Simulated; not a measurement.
**V_O (+1) in a 72-atom cell of ZnO (P6_3mc)**

One charge state (+1) of a vacancy in ZnO (P6_3mc), run in a cell of 72 host atoms with 1 O taken out.

Method: plane-wave PAW DFT, r2SCAN; relaxation and single points of a defect supercell at fixed charge in a uniform background.

## Step 1: Set-up

The cell holds 71 atoms: 36 Zn and 35 O. Its edges and angles: a = 9.850 Å, b = 9.850 Å, c = 10.581 Å, α = 90.0°, β = 90.0°, γ = 120.0°. It derives from ZnO (space group P6_3mc). Nearest the centre at fractional (0.556, 0.444, 0.440): Zn30 at 2.00 Å, Zn61 at 2.00 Å, Zn37 at 2.00 Å, Zn33 at 2.01 Å, O28 at 3.25 Å, O59 at 3.25 Å, O35 at 3.25 Å, O32 at 3.25 Å. The cell carries charge +1.

Structure file:

```xyz
71
Lattice="9.8503 0.0000 0.0000 -4.9251 8.5306 0.0000 0.0000 0.0000 10.5808" Properties=species:S:1:pos:R:3 pbc="T T T"
Zn    1.6417    0.9478    2.6474
Zn    0.0000    1.8957    0.0022
O     1.6417    0.9478    4.6550
O     0.0000    1.8957    2.0098
Zn    1.6417    0.9478    7.9378
Zn    0.0000    1.8957    5.2926
O     1.6417    0.9478    9.9454
O     0.0000    1.8957    7.3002
Zn    0.0000    3.7914    2.6474
Zn   -1.6417    4.7392    0.0022
O     0.0000    3.7914    4.6550
O    -1.6417    4.7392    2.0098
Zn    0.0000    3.7914    7.9378
Zn   -1.6417    4.7392    5.2926
O     0.0000    3.7914    9.9454
O    -1.6417    4.7392    7.3002
Zn   -1.6417    6.6349    2.6474
Zn   -3.2834    7.5827    0.0022
O    -1.6417    6.6349    4.6550
O    -3.2834    7.5827    2.0098
Zn   -1.6417    6.6349    7.9378
Zn   -3.2834    7.5827    5.2926
O    -1.6417    6.6349    9.9454
O    -3.2834    7.5827    7.3002
Zn    4.9251    0.9478    2.6474
Zn    3.2834    1.8957    0.0022
O     4.9251    0.9478    4.6550
O     3.2834    1.8957    2.0098
Zn    4.9251    0.9478    7.9378
Zn    3.2834    1.8957    5.2926
O     4.9251    0.9478    9.9454
O     3.2834    1.8957    7.3002
Zn    3.2834    3.7914    2.6474
Zn    1.6417    4.7392    0.0022
O     1.6417    4.7392    2.0098
Zn    3.2834    3.7914    7.9378
Zn    1.6417    4.7392    5.2926
O     3.2834    3.7914    9.9454
O     1.6417    4.7392    7.3002
Zn    1.6417    6.6349    2.6474
Zn    0.0000    7.5827    0.0022
O     1.6417    6.6349    4.6550
O     0.0000    7.5827    2.0098
Zn    1.6417    6.6349    7.9378
Zn    0.0000    7.5827    5.2926
O     1.6417    6.6349    9.9454
O     0.0000    7.5827    7.3002
Zn    8.2085    0.9478    2.6474
Zn    6.5668    1.8957    0.0022
O     8.2085    0.9478    4.6550
O     6.5668    1.8957    2.0098
Zn    8.2085    0.9478    7.9378
Zn    6.5668    1.8957    5.2926
O     8.2085    0.9478    9.9454
O     6.5668    1.8957    7.3002
Zn    6.5668    3.7914    2.6474
Zn    4.9251    4.7392    0.0022
O     6.5668    3.7914    4.6550
O     4.9251    4.7392    2.0098
Zn    6.5668    3.7914    7.9378
Zn    4.9251    4.7392    5.2926
O     6.5668    3.7914    9.9454
O     4.9251    4.7392    7.3002
Zn    4.9251    6.6349    2.6474
Zn    3.2834    7.5827    0.0022
O     4.9251    6.6349    4.6550
O     3.2834    7.5827    2.0098
Zn    4.9251    6.6349    7.9378
Zn    3.2834    7.5827    5.2926
O     4.9251    6.6349    9.9454
O     3.2834    7.5827    7.3002
```

The host's dielectric constants go in as inputs: (5.30, 5.30, 5.34) for the electrons alone, (10.07, 10.07, 10.93) with the ions, from a response run on this crystal (DFPT, PBEsol) at that run's own cell.

The relaxed host is scaled by +1.5 % along all axes; the dielectric constants are those of the unstrained host.

The cell's shortest repeat is 9.9 Å.

The total moment is held at 1 μB.

## Step 2: Geometry, r2SCAN

Each atom starts 0.05 Å or so off its site in a random direction: a symmetric start keeps its symmetry, and would miss off-centre moves and Jahn–Teller distortions. Forces are taken at one point at (¼, ¼, ¼). The cell holds 1 electron fewer than the neutral one, with a uniform background that keeps it neutral on the whole. The electron count is odd, so at least one spin is unpaired; this run locks the moment at 1 μB.

The input, qp1_M1.relax/input.yaml:

```yaml
crystal:
  lattice:
    - [3.28341893, 0.0, 0.0]
    - [-1.64170946, 2.8435242, 0.0]
    - [0.0, 0.0, 5.29039163]
  atoms:
    - { symbol: Zn, position: [0.66666667, 0.33333333, 0.50041752] }
    - { symbol: Zn, position: [0.33333333, 0.66666667, 0.00041752] }
    - { symbol: O, position: [0.66666667, 0.33333333, 0.87989248] }
    - { symbol: O, position: [0.33333333, 0.66666667, 0.37989248] }
  supercell: [3, 3, 2]
  defects: [{ vacancy: 34 }]
total_charge: 1
basis:
  ecutwfc: 500
  xc_grid: 2
hamiltonian:
  xc: r2scan
  pseudopotentials: { kind: paw, paw: { folder: soft_1 } }
kpoints:
  mp_grid: { grid: [1, 1, 1], shift: [0.25, 0.25, 0.25] }
magnetization:
  spin_polarized: true
  initial_magnetization: 1
  spin_locking: { lock_magnetization: hard }
scf:
  occupations: { method: fixed }
  max_iter: 80
output:
  forces: true
  charged_corrections: { epsilon: [5.3, 5.3, 5.34], static_epsilon: [10.07, 10.07, 10.93] }
relax:
  f_tol: 0.02
  max_steps: 80
  random_displacement: { amplitude: 0.05, seed: 8436 }
checkpoint:
  write: "../qp1_M1.relax.run"
  compress: false
  write_wavefunctions: true
  write_every: 100000
```

Command:

```sh
dft run input.yaml --threads 4 --pin off --max-ram 15073MiB --backend cpu --events-out ev --progress --plain --runs-dir out
```

Numbers of over 12 decimals in the logs are rounded to 6 here.

Log:

```text
[... repeated set-up lines and file paths are left out, and long positions are rounded to six places ...]
Warning: This run holds its total moment fixed (magnetization.spin_locking.lock_magnetization: hard) and mixes its density by anderson or broyden (scf.mixing.algorithm, typed or taken by auto). [...]
Engine: dft, aarch64-unknown-linux-gnu
Pseudopotentials: kind: paw
Pseudopotential: Zn, paw, valence charge 12, recommended cutoff 500 eV (meta_gga), soft_1/Zn.paw
Pseudopotential: O, paw, valence charge 6, recommended cutoff 500 eV (meta_gga), soft_1/O.paw
Functional definition: r2SCAN
  parameter k0 = 0.174
  parameter k1 = 0.065
  parameter a1 = 4.9479
  exchange = r2scan_x(k0 = k0, k1 = k1, a1 = a1)
  correlation = r2scan_c
Crystal: 71 atoms, lattice volume = 889.086 Å³
Basis set: ecut = 500 eV, 22617 PW (Γ), exchange–correlation on 144×144×160 points (8 copies of the dense FFT grid, shifted against one another)
Bands: 392, of which v1, the nominal top of the filled ones, is band 321 counted from 1 (320 counted from 0)
Symmetry: 1 space group operations
k-points: 1
Non-local potential: Zn, projectors of the file, l = 0: 2, l = 1: 2, l = 2: 3, l = 3: 1
Non-local potential: O, projectors of the file, l = 0: 2, l = 1: 2, l = 2: 1
PAW form: soft (Blöchl's): semilocal exchange-correlation on the pseudo side does not see the compensation charge
PAW frozen core: Zn, regenerated for the run's functional (the file was generated under x = pbe(κ = 0.804, μ = 0.219515), c = pbe(β = 0.066725))
PAW frozen core: O, regenerated for the run's functional (the file was generated under x = pbe(κ = 0.804, μ = 0.219515), c = pbe(β = 0.066725))
PAW one-centre angular grid: Zn, 590 points (default); XC on 160 Gauss nodes
PAW one-centre angular grid: O, 302 points (default); XC on 160 Gauss nodes
Initial density: superposition of atomic densities (chi_scale 0.1, normalization cell, long waves kept (reshape's long-wave potential 0.43 eV rms))
Starting moments: Σ|m| = 1 μB on 71 of 71 sites
Initial wavefunctions: pseudopotential atomic-orbital guess
Functional: x = r2scan, c = r2scan; τ floored in thin density (d = 2e-4 eV/Å³)
SCF iter   1: F=—  HF=-139673.235209 eV  |F-HF|=—  |Δ(HF+E_count)|=         —  Δρ=6.46e-2 (↑6.25e-2 ↓6.46e-2)  dr2=7.50e1  dr2_τ=2.92e-1  dr2_m=4.56e-2  M=1.000 μB ∫|m|=1.075 μB  β_m=1.20  ethr=3.10e-3  ⟨swp⟩=4.0  Hψ=2862  notcnv=0  defer=138
preconditioner: auto → Resta (q_TF=auto, 2.584 Å⁻¹)  ε∞=5.8  [insulator: Δε(μ)=0.694 eV  Ē_g=14.437 eV  n_scr=242 (ndim 8)  ℏωp=31.5 eV  f_vac=0.001  ε∞_Penn≈5.8]
spin=Collinear: Resta preconditioning applied to the charge; magnetization (m = ρ↑ − ρ↓) channel mixes plain (no charge-response kernel on spin).
SCF iter   2: F=—  HF=-139656.000354 eV  |F-HF|=—  |Δ(HF+E_count)|=    1.72e1  Δρ=3.36e-2 (↑3.36e-2 ↓3.32e-2)  dr2=2.35e1  dr2_τ=9.26e-2  dr2_m=1.26e-3  M=1.000 μB ∫|m|=1.170 μB  β_m=1.20  ethr=3.10e-3  ⟨swp⟩=2.0  Hψ=1438  notcnv=0  defer=132  κ⁻¹=1.0e0(r=1)
SCF iter   3: F=—  HF=-139652.721764 eV  |F-HF|=—  |Δ(HF+E_count)|=    3.28e0  Δρ=8.64e-3 (↑8.51e-3 ↓8.64e-3)  dr2=2.72e0  dr2_τ=1.36e-2  dr2_m=2.61e-3  M=1.000 μB ∫|m|=1.157 μB  β_m=1.20  ethr=3.10e-3  ⟨swp⟩=2.5  Hψ=1431  notcnv=0  defer=135  κ⁻¹=1.2e-2(r=2)
SCF iter   4: F=—  HF=-139652.290865 eV  |F-HF|=—  |Δ(HF+E_count)|=   4.31e-1  Δρ=4.17e-3 (↑4.12e-3 ↓4.17e-3)  dr2=4.64e-1  dr2_τ=6.87e-3  dr2_m=4.32e-3  M=1.000 μB ∫|m|=1.142 μB  β_m=1.20  ethr=4.25e-4  ⟨swp⟩=2.0  Hψ=1432  notcnv=0  defer=138  κ⁻¹=7.2e-3(r=3)
SCF iter   5: F=—  HF=-139652.650046 eV  |F-HF|=—  |Δ(HF+E_count)|=   3.59e-1  Δρ=3.78e-3 (↑3.78e-3 ↓3.75e-3)  dr2=2.20e-1  dr2_τ=1.68e-3  dr2_m=1.18e-4  M=1.000 μB ∫|m|=1.140 μB  β_m=1.20  ethr=7.23e-5  ⟨swp⟩=2.0  Hψ=1228  notcnv=0  defer=139  κ⁻¹=7.3e-4(r=4)
SCF iter   6: F=—  HF=-139652.742934 eV  |F-HF|=—  |Δ(HF+E_count)|=   9.29e-2  Δρ=1.06e-3 (↑8.99e-4 ↓1.06e-3)  dr2=2.67e-2  dr2_τ=2.56e-4  dr2_m=8.23e-4  M=1.000 μB ∫|m|=1.140 μB  β_m=1.20  ethr=3.44e-5  ⟨swp⟩=3.5  Hψ=1299  notcnv=0  defer=139  κ⁻¹=3.5e-4(r=5)
SCF iter   7: F=—  HF=-139652.723705 eV  |F-HF|=—  |Δ(HF+E_count)|=   1.92e-2  Δρ=5.00e-4 (↑5.00e-4 ↓4.99e-4)  dr2=4.32e-3  dr2_τ=4.40e-5  dr2_m=1.52e-5  M=1.000 μB ∫|m|=1.139 μB  β_m=1.20  ethr=4.16e-6  ⟨swp⟩=2.5  Hψ=1248  notcnv=0  defer=139  κ⁻¹=4.4e-5(r=6)
SCF iter   8: F=—  HF=-139652.731316 eV  |F-HF|=—  |Δ(HF+E_count)|=   7.61e-3  Δρ=3.66e-4 (↑3.66e-4 ↓3.64e-4)  dr2=1.42e-3  dr2_τ=1.62e-5  dr2_m=4.32e-6  M=1.000 μB ∫|m|=1.138 μB  β_m=1.20  ethr=6.74e-7  ⟨swp⟩=2.0  Hψ=1359  notcnv=0  defer=139  κ⁻¹=1.3e-5(r=7)
SCF iter   9: F=—  HF=-139652.742849 eV  |F-HF|=—  |Δ(HF+E_count)|=   1.15e-2  Δρ=3.30e-4 (↑3.30e-4 ↓3.27e-4)  dr2=1.94e-3  dr2_τ=4.61e-6  dr2_m=7.13e-7  M=1.000 μB ∫|m|=1.138 μB  β_m=1.20  ethr=2.21e-7  ⟨swp⟩=2.0  Hψ=1298  notcnv=0  defer=139  κ⁻¹=8.6e-7(r=8)
SCF iter  10: F=—  HF=-139652.741736 eV  |F-HF|=—  |Δ(HF+E_count)|=   1.11e-3  Δρ=1.84e-4 (↑1.84e-4 ↓1.84e-4)  dr2=7.06e-4  dr2_τ=1.77e-6  dr2_m=2.54e-8  M=1.000 μB ∫|m|=1.138 μB  β_m=1.20  ethr=2.21e-7  ⟨swp⟩=1.0  Hψ=653  notcnv=0  defer=139  κ⁻¹=2.1e-7(r=8)
SCF iter  11: F=—  HF=-139652.741091 eV  |F-HF|=—  |Δ(HF+E_count)|=   6.45e-4  Δρ=8.17e-5 (↑8.17e-5 ↓7.77e-5)  dr2=1.53e-4  dr2_τ=5.93e-7  dr2_m=2.29e-7  M=1.000 μB ∫|m|=1.137 μB  β_m=1.20  ethr=1.10e-7  ⟨swp⟩=3.0  Hψ=1350  notcnv=0  defer=139  κ⁻¹=2.0e-6(r=8)
SCF iter  12: F=—  HF=-139652.740954 eV  |F-HF|=—  |Δ(HF+E_count)|=   1.37e-4  Δρ=1.05e-5 (↑1.05e-5 ↓9.81e-6)  dr2=1.90e-6  dr2_τ=3.36e-8  dr2_m=6.65e-8  M=1.000 μB ∫|m|=1.137 μB  β_m=1.20  ethr=2.38e-8  ⟨swp⟩=2.0  Hψ=1195  notcnv=0  defer=139  κ⁻¹=1.9e-6(r=8)
SCF iter  13: F=-139652.740957 eV  HF=-139652.740955 eV  |F-HF|=1.78e-6  |Δ(HF+E_count)|=   7.82e-7  Δρ=7.17e-6 (↑7.08e-6 ↓7.17e-6)  dr2=7.00e-7  dr2_τ=1.91e-8  dr2_m=1.82e-9  M=1.000 μB ∫|m|=1.137 μB  ethr=2.96e-10  ⟨swp⟩=3.0  Hψ=2004  notcnv=0
SCF 1 converged in 13 iterations: F = -139652.740957 eV  dr2 = 7.00e-7
  greatest PAW one-centre occupation: 0.988 electrons in one spin orbital (limit 2), on the Zn atom at site 29 (counted from 0), in its partial waves of l = 2
relax step   1: F+E_penalty+E_count = -139652.74095660 eV  Δ(F+E_penalty+E_count) = +0.000e0 eV  max|allowed force component| = 1.301e0 eV/Å  Δτ_max = 0.0000 Å  (13 SCF iters, dr2 threshold 1.00e-5 eV, accepted)
[... the SCF cycles and remarks between the steps are left out from here to the last step ...]
relax step   2: F+E_penalty+E_count = -139653.53378296 eV  Δ(F+E_penalty+E_count) = -7.928e-1 eV  max|allowed force component| = 7.321e-1 eV/Å  Δτ_max = 0.0910 Å  (8 SCF iters, dr2 threshold 1.00e-4 eV, accepted)
[...]
SCF iter   4: F=—  HF=-139654.105648 eV  |F-HF|=—  |Δ(HF+E_count)|=   1.62e-5  Δρ=2.05e-5 (↑1.85e-5 ↓2.05e-5)  dr2=1.12e-5  dr2_τ=1.03e-7  dr2_m=3.97e-7  M=1.000 μB ∫|m|=1.095 μB  β_m=1.20  ethr=5.72e-8  ⟨swp⟩=2.0  Hψ=1226  notcnv=0  defer=131  κ⁻¹=2.5e-3(r=3)
SCF iter   5: F=—  HF=-139654.106366 eV  |F-HF|=—  |Δ(HF+E_count)|=   7.18e-4  Δρ=1.32e-5 (↑1.32e-5 ↓1.32e-5)  dr2=6.72e-6  dr2_τ=4.23e-8  dr2_m=1.08e-8  M=1.000 μB ∫|m|=1.095 μB  β_m=1.20  ethr=1.75e-9  ⟨swp⟩=2.0  Hψ=776  notcnv=0  defer=130  κ⁻¹=4.3e-4(r=4)
SCF iter   6: F=—  HF=-139654.106368 eV  |F-HF|=—  |Δ(HF+E_count)|=   2.87e-6  Δρ=7.34e-6 (↑7.34e-6 ↓7.05e-6)  dr2=2.35e-6  dr2_τ=1.47e-8  dr2_m=1.04e-8  M=1.000 μB ∫|m|=1.095 μB  β_m=1.20  ethr=1.05e-9  ⟨swp⟩=2.5  Hψ=1095  notcnv=0  defer=130  κ⁻¹=1.2e-4(r=5)
SCF iter   7: F=—  HF=-139654.106369 eV  |F-HF|=—  |Δ(HF+E_count)|=   3.85e-7  Δρ=2.96e-6 (↑2.96e-6 ↓2.84e-6)  dr2=2.90e-7  dr2_τ=2.18e-9  dr2_m=4.38e-9  M=1.000 μB ∫|m|=1.095 μB  β_m=1.20  ethr=3.67e-10  ⟨swp⟩=2.0  Hψ=1249  notcnv=0  defer=130  κ⁻¹=3.8e-5(r=6)
SCF iter   8: F=—  HF=-139654.106369 eV  |F-HF|=—  |Δ(HF+E_count)|=   1.12e-8  Δρ=2.07e-6 (↑2.07e-6 ↓2.05e-6)  dr2=8.01e-8  dr2_τ=7.72e-10  dr2_m=4.36e-10  M=1.000 μB ∫|m|=1.095 μB  β_m=1.20  ethr=1.56e-11  ⟨swp⟩=3.5  Hψ=2075  notcnv=0  κ⁻¹=7.5e-6(r=7)
SCF iter   9: F=-139654.106369 eV  HF=-139654.106369 eV  |F-HF|=3.08e-8  |Δ(HF+E_count)|=   1.76e-7  Δρ=1.05e-6 (↑1.00e-6 ↓1.05e-6)  dr2=2.39e-8  dr2_τ=1.98e-10  dr2_m=2.59e-10  M=1.000 μB ∫|m|=1.095 μB  ethr=1.25e-11  ⟨swp⟩=3.5  Hψ=2066  notcnv=0
SCF 5 converged in 9 iterations: F = -139654.106369 eV  dr2 = 2.39e-8
relax step   5: F+E_penalty+E_count = -139654.10636904 eV  Δ(F+E_penalty+E_count) = -1.032e-3 eV  max|allowed force component| = 1.278e-2 eV/Å  Δτ_max = 0.0110 Å  (9 SCF iters, accepted)
NSCF: frozen V_eff on 1 k-points
the band table was solved once a step of the walk had ended and its energy, with any forces and stress, was formed, with the checks that follow a solve (3006 applications of the Hamiltonian). They found nothing against the state; [...]
iter 1 solved again at ethr=3.75e-12 eV; its pass at ethr=3.10e-3 eV (dr2=2.41e-8 eV) is discarded
SCF iter   1: F=—  HF=-139654.106369 eV  |F-HF|=—  |Δ(HF+E_count)|=         —  Δρ=1.05e-6 (↑1.00e-6 ↓1.05e-6)  dr2=2.39e-8  dr2_τ=1.98e-10  dr2_m=2.58e-10  M=1.000 μB ∫|m|=1.095 μB  β_m=1.20  ethr=3.75e-12  ⟨swp⟩=2.0  Hψ=2816  notcnv=0
SCF iter   2: F=-139654.106369 eV  HF=-139654.106369 eV  |F-HF|=1.46e-8  |Δ(HF+E_count)|=   1.86e-8  Δρ=7.79e-7 (↑7.79e-7 ↓7.66e-7)  dr2=1.69e-8  dr2_τ=1.13e-10  dr2_m=7.41e-12  M=1.000 μB ∫|m|=1.095 μB  ethr=3.73e-12  ⟨swp⟩=2.5  Hψ=1434  notcnv=0
SCF 6 converged in 2 iterations: F = -139654.106369 eV  dr2 = 1.69e-8
NSCF: frozen V_eff on 1 k-points
the band table was solved once a step of the walk had ended and its energy, with any forces and stress, was formed, with the checks that follow a solve (2206 applications of the Hamiltonian). They found nothing against the state; [...]
SCF converged after 2 iterations
Stability not checked: this state was not tested for a lower state beside it, because the mixer in use, unlike msr1, does not test its closes by its own steps (another_mixer; see scf.mixing.algorithm and scf.lower_state_search)
Magnetization: 1.0000 μB (321.0000 up, 320.0000 down)
Absolute magnetization: 1.1097 μB (∫|ρ↑−ρ↓|, with the PAW one-centre terms)
Spin contamination: 0.0030 ħ² per cell (⟨S²⟩ above its minimum at these occupations)
Per-site moments (μB) at R_I (Å): [(9.990098220097862e-5, 0.820628), (0.00022544, 0.822370), (0.034839, 0.805270), [... 68 left out ...]
Free energy (F): -139654.106369 eV
Harris-Foulkes:  -139654.106369 eV  (|F-HF|=1.46e-8)
Internal energy: -139654.106369 eV  (E = F + TS)
E sigma→0 (E₀):  -139654.106369 eV
Fermi energy:    7.372539 (↑ 7.372539, ↓ 5.982745) eV
--- Per-component energies (eV) ---
  E_band       = 468.645977
  E_kinetic    = 11105.264180
  E_local      = -81859.985947  (includes V_loc(G=0)·N_el)
  E_nonlocal   = 31742.296416
  E_hartree    = 30955.051282
  E_xc         = -4947.325057
  E_vxc        = -5347.322134  (∫ρ·V_xc dr)
  E_paw        = -74825.698491  (= ΣΔE_a)
  E_vpaw       = -17397.378783  (= ΣTr[D̂ρ^β])
  E_aug_tail   = 0.011684  (compensation charges beyond the density's cutoff)
  E_vtau       = 315.660870  (kinetic-family band-sum trace: ∫τ·v_τ [+ j·A + Jᵃ·Aᵃ] dr)
  E_ewald      = -51816.028289
  E_core_change = -7.692147  (= ΣΔE_core)
  E_smearing   = -0.000000  (= −TS)
  E_closure    = 0.000000  (closes the sum)
  E_deformation_potential = 13.400707  (in the stress; not in F)
  Σ components = -139654.106369   (vs F -139654.106369, Δ=0.00e0)
--- Forces (eV/Å), atoms counted from 1 ---
  atom   1  Zn    -0.00041894    -0.00149173    -0.00059202
  atom   2  Zn     0.00100475     0.00206959     0.00127776
  [... 25 atoms left out ...]
  atom  28  O      0.00026675     0.00279453     0.00532930
  [... 1 atom left out ...]
  atom  30  Zn     0.00036225     0.00033802    -0.00077869
  [... 1 atom left out ...]
  atom  32  O      0.00029999    -0.00114520     0.00437272
  atom  33  Zn     0.00035969    -0.00161887    -0.01234675
  [... 1 atom left out ...]
  atom  35  O      0.00219988    -0.00143497     0.00581452
  [... 1 atom left out ...]
  atom  37  Zn     0.00046578     0.00031620    -0.00268531
  [... 1 atom left out ...]
  atom  39  O     -0.00097719     0.00107370     0.00570265
  [... 19 atoms left out ...]
  atom  59  O     -0.00257763    -0.00126675     0.00510303
  [... 1 atom left out ...]
  atom  61  Zn    -0.00100620     0.00219582    -0.00336887
  [... 1 atom left out ...]
  atom  63  O      0.00180084     0.00087203     0.00604152
  [... 8 atoms left out ...]
  max |Σ_I F_I| component: 3.07e-2 eV/Å
--- Charged-cell corrections in eV (Makov–Payne, q = +1.000 e, ε = [10.070, 10.070, 10.930]) ---
  F (periodic)     = -139654.106369  (uncorrected; the corrections below are reported, never added to it)
  E_corr1          = +0.206218  (monopole, q²α_M/2ε̄L, of the cell on which ε is isotropic)
  F Makov-Payne    = -139653.900151  (F + E_corr1; no measured alignment; for a localised charge, not one spread in a band: unchecked)
  no potential alignment in this run, which stands beside a crystal: run the host's input off dft write-host-input, and read the two finished runs by dft place-levels (neither reads a slab, a wire or a sheet, whose cell leaves a vacuum)
--- Band table (eV) ---
  k-point 0 ↑: bands = ["-12.5338", "-12.4392", "-12.4199", "-12.3789", [... 384 left out ...] "16.6017", "16.7283", "16.8463", "16.8877"]
  k-point 0 ↓: bands = ["-12.5052", "-12.4059", "-12.3917", "-12.3489", [... 384 left out ...] "16.6264", "16.7441", "16.8651", "16.8980"]
--- Relaxed structure (5 steps of the walk, 5 accepted, 0 SCFs on fresh bases) ---
  F+E_penalty+E_count = -139654.10636904 eV   max|allowed force component| = 1.278e-2 eV/Å
  atoms:
    - { symbol: Zn, position: [0.220714, 0.110524, 0.248428] }
    - { symbol: Zn, position: [0.109563, 0.221910, -9.945059101621746e-5] }
    [... 25 atoms left out ...]
    - { symbol: O, position: [0.443617, 0.221468, 0.188806] }
    [... 1 atom left out ...]
    - { symbol: Zn, position: [0.434424, 0.203546, 0.506147] }
    [... 1 atom left out ...]
    - { symbol: O, position: [0.443719, 0.221748, 0.690502] }
    - { symbol: Zn, position: [0.555064, 0.444394, 0.225520] }
    [... 1 atom left out ...]
    - { symbol: O, position: [0.443705, 0.555889, 0.188603] }
    [... 1 atom left out ...]
    - { symbol: Zn, position: [0.435459, 0.563883, 0.505652] }
    [... 1 atom left out ...]
    - { symbol: O, position: [0.443791, 0.555651, 0.690375] }
    [... 19 atoms left out ...]
    - { symbol: O, position: [0.777993, 0.555752, 0.188948] }
    [... 1 atom left out ...]
    - { symbol: Zn, position: [0.796074, 0.564985, 0.506321] }
    [... 1 atom left out ...]
    - { symbol: O, position: [0.777851, 0.555772, 0.690647] }
    [... 8 atoms left out ...]
```

Elapsed: 6.1 min, on 4 threads of Arm Neoverse V2, shared host; peak memory 5.1 GiB; 24 min of CPU time.

Relaxation path:

| step | energy less that of the first step (eV) | largest force component (eV/Å) |
| --- | --- | --- |
| 1 | 0.0000 | 1.3010 |
| 2 | -0.7928 | 0.7321 |
| 3 | -1.3494 | 0.1246 |
| 4 | -1.3644 | 0.0430 |
| 5 | -1.3654 | 0.0128 |

The atoms that moved most (Å, from the sites as typed, ahead of the random displacement, the mean shift of all atoms taken out):

| atom | dx | dy | dz | length |
| --- | --- | --- | --- | --- |
| Zn33 | 0.000 | 0.000 | -0.255 | 0.255 |
| Zn61 | 0.138 | 0.081 | 0.071 | 0.176 |
| Zn30 | -0.002 | -0.159 | 0.069 | 0.173 |
| Zn37 | -0.125 | 0.072 | 0.064 | 0.158 |
| Zn34 | -0.022 | 0.012 | -0.037 | 0.044 |
| Zn26 | -0.003 | -0.019 | -0.036 | 0.041 |
| Zn57 | 0.015 | 0.012 | -0.035 | 0.039 |
| Zn60 | 0.021 | -0.013 | 0.016 | 0.029 |

The largest force component ends at 0.0128 eV/Å, within the tolerance of 0.02 eV/Å. The energy fell by 1.37 eV, counted from the randomly displaced start.

Neighbours of the ideal centre at the end:

| atom | distance (Å) |
| --- | --- |
| Zn37 | 2.158 |
| Zn61 | 2.169 |
| Zn30 | 2.171 |
| Zn33 | 2.269 |
| O63 | 3.261 |
| O32 | 3.261 |
| O39 | 3.262 |
| O59 | 3.264 |
| O28 | 3.268 |
| O35 | 3.271 |
| O58 | 3.273 |
| O27 | 3.276 |
| O66 | 3.276 |
| O42 | 3.279 |
| Zn36 | 3.279 |
| O11 | 3.282 |

(Part 1 of 2 ends here.)

[Logs are printed without paths, hosts, clocks, repeated set-up lines and the standing remarks that a program may print on its own settings, such as how far it seeks lower states.]

[Hosts, paths, dates, database ids (printed as entryN), source tags and the programs' standing remarks are cut or masked in the printed files.]

[A defect's name tells the site on which it was built; relaxed atoms can leave that site.]

[For some hosts the program warned that the k-mesh of the response run may be too coarse for force constants and the static dielectric constant; such warnings are not shown here.]
